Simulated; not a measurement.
# Charge state 0 of Ca_Si in Si3N4 (P6_3/m), part 2 of 2

Aim: the structure, spin and electronic states of Ca_Si in Si3N4 (P6_3/m) with charge 0. The model is a cell of 126 host atoms with 1 Si taken out and 1 Ca put in.

Plane-wave PAW DFT, PBEsol; relaxation and single points of a defect supercell.

So far: The structure; Geometry, PBEsol.

**3. Single point on the relaxed structure**

Level of this step: plane-wave PAW DFT, PBEsol; single point of a neutral defect supercell on the structure relaxed with PBEsol; PAW set soft_1.

Defect states can disperse in a cell of this size, so the energy is taken again at a 2×2×2 shifted mesh, on the relaxed structure. This run also reports how far each state near the gap is spread.

The sampling is now a 2×2×2 shifted mesh.

The input, q0.point/input.yaml:

```yaml
crystal:
  checkpoint: "../q0.relax_smeared.run"
  host: checkpoint
basis:
  ecutwfc: 420
  xc_grid: 2
hamiltonian:
  xc: pbesol
  pseudopotentials: { kind: paw, paw: { folder: soft_1 }, xc_functional: pbe }
kpoints:
  mp_grid: { grid: [2, 2, 2], shift: [0.5, 0.5, 0.5] }
scf:
  occupations: { method: fermi_dirac, width: 0.01 }
  max_iter: 60
output:
  forces: true
  eigenvalues: true
  charged_corrections:
    epsilon: [4.29, 4.29, 4.37]
    static_epsilon: [8.29, 8.29, 8.25]
    defect_position: [0.352834, 0.473222, 0.583333]
  eigenstates: { localisation: true }
  populations: true
  band_densities: [{ bands: [v1, v1] }, { bands: [c1, c1] }]
  write_density: true
  write_potential: true
  volumetric_format: npy
  elf: true
checkpoint:
  read: "../q0.relax_smeared.run"
  write: "../q0.point.run"
  compress: false
  write_wavefunctions: false
  write_every: 100000
```

The run is started by

```console
$ dft run input.yaml --threads 4 --pin off --max-ram 15073MiB --backend cpu --events-out ev --progress --plain --runs-dir out
```

Numbers of over 12 decimals in the logs are rounded to 6 here.

The log of the run:

```text
[...]
crystal.checkpoint: the structure is that of <dir>, a `relax` run, at its step 13: its result, under pbesol at a charge of 0 e; 126 atoms read, 0 with a starting moment; crystal.structure_sha256 for this input is
[...]
Crystal: 126 atoms, lattice volume = 1318.628 Å³
Basis set: ecut = 420 eV, 25805 PW (Γ), exchange–correlation on 180×180×120 points (8 copies of the dense FFT grid, shifted against one another)
Bands: 417, of which v1, the nominal top of the filled ones, is band 291 counted from 1 (290 counted from 0)
Symmetry: 1 space group operations
[...]
k-points: 4 of 8 (time reversal used)
[...]
Stability of the state it starts from, as read at its close in the unpolarized treatment: not read negative (Ritz values of 1 − χ₀K, real part plus size of imaginary part, from 1.2 to 1.5, by its mixing steps under no symmetry)
[...]
iter 1 solved again at ethr=4.57e-5 eV; its pass at ethr=3.10e-3 eV (dr2=2.66e-1 eV) is discarded
[...]
SCF iter  10: F=-62129.901566 eV  HF=-62129.901566 eV  |F-HF|=5.14e-8  |Δ(HF+E_count)|=   5.29e-8  Δρ=1.84e-6  dr2=6.14e-8  ethr=1.72e-11  ⟨swp⟩=13.5  Hψ=12247  notcnv=0
SCF 1 converged in 10 iterations: F = -62129.901566 eV  dr2 = 6.14e-8
[...]
SCF converged after 10 iterations
Free energy (F): -62129.901566 eV
[...]
Internal energy: -62129.899059 eV  (E = F + TS)
E sigma→0 (E₀):  -62129.900313 eV
Entropy (-TS):   -0.002507 eV (-0.020 meV/atom)
Fermi energy:    8.091543 eV
[...]
--- Forces (eV/Å), atoms counted from 1 ---
  atom   1  Si     0.06127395    -0.00757710     0.03303369
  atom   2  Si    -0.01177779     0.03359797     0.01982603
  [... 41 atoms left out ...]
  atom  44  Ca     0.02014567     0.01210015    -0.00383543
  [... 4 atoms left out ...]
  atom  49  Si     0.01168703     0.04256199    -0.00475196
  [... 12 atoms left out ...]
  atom  62  N     -0.04977831     0.07627862     0.01644891
  [... 4 atoms left out ...]
  atom  67  N     -0.00451094    -0.02624666     0.00111542
  [... 3 atoms left out ...]
  atom  71  N     -0.03313575     0.01090131    -0.02903313
  [... 11 atoms left out ...]
  atom  83  N     -0.01043849     0.01922186     0.00577968
  [... 2 atoms left out ...]
  atom  86  Si     0.03972275     0.02883322    -0.00916092
  [... 4 atoms left out ...]
  atom  91  Si    -0.01157992     0.03972775    -0.01576517
  [... 21 atoms left out ...]
  atom 113  N     -0.03348808     0.00833495     0.02655280
  [... 13 atoms left out ...]
  max |Σ_I F_I| component: 1.87e-4 eV/Å
--- Band table (eV) ---
[...]
[... further k-points left out ...]
--- Löwdin populations: 126 sites ---
  site symbol       q [e]
     0     Si      2.6427
     1     Si      2.6793
  [... 41 atoms left out ...]
    43     Ca      8.2082
  [... 4 atoms left out ...]
    48     Si      2.6617
  [... 12 atoms left out ...]
    61      N      5.9715
  [... 4 atoms left out ...]
    66      N      6.0227
  [... 3 atoms left out ...]
    70      N      6.0288
  [... 11 atoms left out ...]
    82      N      5.8907
  [... 2 atoms left out ...]
    85     Si      2.6795
  [... 4 atoms left out ...]
    90     Si      2.6615
  [... 21 atoms left out ...]
   112      N      6.0293
  [... 13 atoms left out ...]
  spilling = 0.014369 (of n_electrons = 582.000000)
--- Band densities, each state counted as filled ---
  window                                       electrons  max residual (eV)  cut levels
  bands: [v1, v1]                               2.000000             1.8e-9           0
  bands: [c1, c1]                               2.000000             2.2e-7           0
```

The job ended after 4.7 min (4 threads of Intel Xeon Platinum 8259CL at 2.50GHz (Skylake/Cascade Lake), shared host; peak memory 9 GiB; 17 min of CPU time).

Under PBEsol at a 2×2×2 shifted mesh the largest force component on this structure is 0.13 eV/Å, so it isn't at rest in these settings.

States next to the filling edge at the first k-point, on the run's own zero (eigenstates.tsv). The participation number counts the atoms that a state is spread over, of 126; bands count from 0.

```tsv
spin	band	energy (eV)	occupation	participation	largest share on	share
both	285	7.690	2.00	37.3	N71	0.07
both	286	7.726	2.00	45.5	N64	0.06
both	287	7.815	2.00	34.4	N71	0.08
both	288	7.867	2.00	31.3	N119	0.08
both	289	7.980	2.00	14.9	N67	0.20
both	290	8.007	2.00	9.0	N62	0.31
both	291	8.137	0.02	15.1	N62	0.20
both	292	12.643	0.00	91.1	Si56	0.03
both	293	12.711	0.00	85.8	Si56	0.04
both	294	12.815	0.00	99.1	Si13	0.03
both	295	12.862	0.00	56.8	Si56	0.06
```

Under PBEsol at the first k-point of a 2×2×2 shifted mesh, the highest filled state is spread over 9 of 126 atoms, and the lowest empty one, 0.13 eV above it, is spread over 15 of 126 atoms.

Löwdin populations of the atoms near the centre, and their excess over far atoms of the same element, which can also hold differences between inequivalent host sites (the log counts sites from 0):

```tsv
atom	distance from the centre (Å)	electrons	excess
Ca44	0.28	8.208	-
N67	1.96	6.023	0.121
N71	2.05	6.029	0.127
N113	2.06	6.029	0.127
N62	2.38	5.971	0.070
Si2	2.93	2.679	0.038
Si86	2.94	2.679	0.038
N83	3.00	5.891	-0.011
```

Smooth density of the highest filled band in the ab plane at fractional z = 0.583, through the centre, with atoms of Si and Ca and N within 0.45 Å of it.

Ten steps, logarithmic in the rise over the least value, from '0' (0.00 Å⁻³) to '9' (0.18 Å⁻³), each cell a mean:
```
0012221000000000000000001000000000000
0000000000000000000000000000000000000
0000000000000000000000000000000000000
0000000001000000000000000000000001100
0000000122100000000001100000000012100
0000000012100000000112000000000120000
0000000011000000001100000000000000000
1000000000000000000000000000000000001
1000000000000000000000000000000000001
0000000000100000000000000000000000000
0000000123210001000000000000000000000
0000002565310232000000000000000000000
0000003674212332000011110000000102210
0000257620012321000111100000002324310
0001355420012222100000000000012312000
0001222111246642100000000000000000000
0000000012489741000000000000000000000
0000000012599742000000000000000000000
0000000013676420000000000000000000000
0000000011221000000000000000000001100
0000000243200000000011000000000023210
0000012675310000000110000000000012210
0001367553100000000000000000000011100
0012465200000000000000001200000000000
```
Columns run along a (13.2 Å), rows up along b (13.2 Å). Atoms in or near the plane, at fractional coordinates: Si at (0.02, 0.80), Ca at (0.36, 0.46), Si at (0.69, 0.14), Si at (0.18, 0.19), Si at (0.53, 0.88), Si at (0.86, 0.55), Si at (0.12, 0.65), Si at (0.46, 0.30), Si at (0.79, 0.98), N at (0.00, 0.66), N at (0.32, 0.28), N at (0.67, 0.00), N at (0.20, 0.45), N at (0.54, 0.12) and more.

Smooth density of the lowest empty band in the ab plane at fractional z = 0.583, through the centre, with atoms of Si and Ca and N within 0.45 Å of it.

Ten steps, logarithmic in the rise over the least value, from '0' (0.00 Å⁻³) to '9' (0.28 Å⁻³), each cell a mean:
```
0012332100000000000000001000000000000
0000000000000000000000000000000000000
0000000000000000000000000000000000110
0000000001000000000001211000000013321
0000000122100000001114421000000024310
0000000013200000024545310000001442000
0000000011000000135630000000001220000
0000000000000000012200000000000000000
0000000000000000000000000000000000000
0000000000000000000000000000000000000
0000000133211000000000000000000000000
0000002566422332000133111100000000000
0000003775213331001465442000000102210
0000257730013320002455531000002424310
0001356420012343100012100000012311000
0001222101367763100000000000001000000
0000000013589741000000000000000000000
0000000112599753000000000000000000000
0000000014787531000000000000000000000
0000000012332100000012100000000012200
0000001454200000000133100000000134310
0000113886310000001220000000000113420
0002468653100000001110000000000012100
0013576300000000000000000000000000000
```
Columns run along a (13.2 Å), rows up along b (13.2 Å). Atoms in or near the plane, at fractional coordinates: Si at (0.02, 0.80), Ca at (0.36, 0.46), Si at (0.69, 0.14), Si at (0.18, 0.19), Si at (0.53, 0.88), Si at (0.86, 0.55), Si at (0.12, 0.65), Si at (0.46, 0.30), Si at (0.79, 0.98), N at (0.00, 0.66), N at (0.32, 0.28), N at (0.67, 0.00), N at (0.20, 0.45), N at (0.54, 0.12) and more.

Valence density in the ab plane at fractional z = 0.583, through the centre, with atoms of Si and Ca and N within 0.45 Å of it. It is the smooth field of the valence electrons, not physical close to the nuclei.

Ten even steps from '0' (0.0 e/Å³) to '9' (5.6 e/Å³), each cell a mean:
```
0000000000000000000000245420000000000
0000000000000000000001111000000000000
0000000000000000000000000000000000000
0000000001210000000001000000000012210
0000000145410000000233200000000256410
0000001355200000002465200000001353100
2210001221000000002431000000000110001
5420000000000000000100000000000000024
4210000000000000000000000000000000135
0000000000000000000000000000000000111
0000000000000000000000000000000000000
0000000121001242000001210000000001000
0000013552015994000145420000000133200
0000025531038851001355200000001465200
0000011100012100001221000000002442000
0000000000001110000000000000000100000
0000000000135421000000000000000000000
0000000001355310000000000000000000000
0000000001221000000000000000000000000
0000000000000000000011100000000001221
0000001111000000001355210000000025531
0000013541000000002553100000000145410
0000035531000000001110002321000121000
0000022100000000000000025641000000000
```
Columns run along a (13.2 Å), rows up along b (13.2 Å). Atoms in or near the plane, at fractional coordinates: Si at (0.02, 0.80), Ca at (0.36, 0.46), Si at (0.69, 0.14), Si at (0.18, 0.19), Si at (0.53, 0.88), Si at (0.86, 0.55), Si at (0.12, 0.65), Si at (0.46, 0.30), Si at (0.79, 0.98), N at (0.00, 0.66), N at (0.32, 0.28), N at (0.67, 0.00), N at (0.20, 0.45), N at (0.54, 0.12) and more.

**4. Summary of results**

```yaml
charge: 0
total_moment: none, the run has no spin polarisation
energy_over_the_lowest_state_of_this_charge_uncorrected: 0.04 eV
energy_gained_in_the_first_finished_relaxation_of_this_state_as_set_up: 11.06 eV, from the randomly displaced start
largest_displacement_from_the_ideal_sites: 0.65 Å
neighbours_of_ca44: N 2.10, N 2.10, N 2.13, N 2.16, N 2.78, Si 2.91, Si 2.95, Si 2.96 Å
move_of_ca44_off_its_site: 0.28 Å
highest_filled_state_at_the_first_k_point: spread over 9 of 126 atoms
lowest_empty_state_at_the_first_k_point: 0.13 eV above it, spread over 15 of 126 atoms
```

In words: At charge 0 the cell relaxes by 11.06 eV from its start (a figure that depends in part on that start) in its first finished relaxation; after the last one (PBEsol) atoms stand up to 0.65 Å from the ideal sites; at the first k-point the highest filled state is spread over 9 of 126 atoms and the lowest empty one lies 0.13 eV above it. place-levels (PBEsol) holds charge 0 at 2 μB (lowest) and 0 μB (0.04 eV over the lowest), and puts (+1/0) at -0.06 eV (with band filling) and (0/−1) at 0.15 eV above the valence top, with a gap of 4.19 eV. Another run of this charge, with another spin or start, lies 0.04 eV lower under PBEsol at a 2×2×2 shifted mesh, a margin that sampling or further relaxation can turn. The energy fell by 11.058 eV from the randomly displaced start; against the sites as typed, N62 ends farthest off, by 0.65 Å, once the mean shift is taken out. Fixed occupations did not converge here, and a width of 0.01 eV did. Keep in mind: the images are only 8.7 Å apart; PBEsol makes the gap too small and tends to spread out bound carriers; force components of up to 0.13 eV/Å remain in a run at the final settings.

[Logs are printed without paths, hosts, clocks, repeated set-up lines and the standing remarks that a program may print on its own settings, such as how far it seeks lower states.]

[Hosts, paths, dates, database ids (printed as entryN), source tags and the programs' standing remarks are cut or masked in the printed files.]

[A defect's name tells the site on which it was built; relaxed atoms can leave that site.]

[For some hosts the program warned that the k-mesh of the response run may be too coarse for force constants and the static dielectric constant; such warnings are not shown here.]
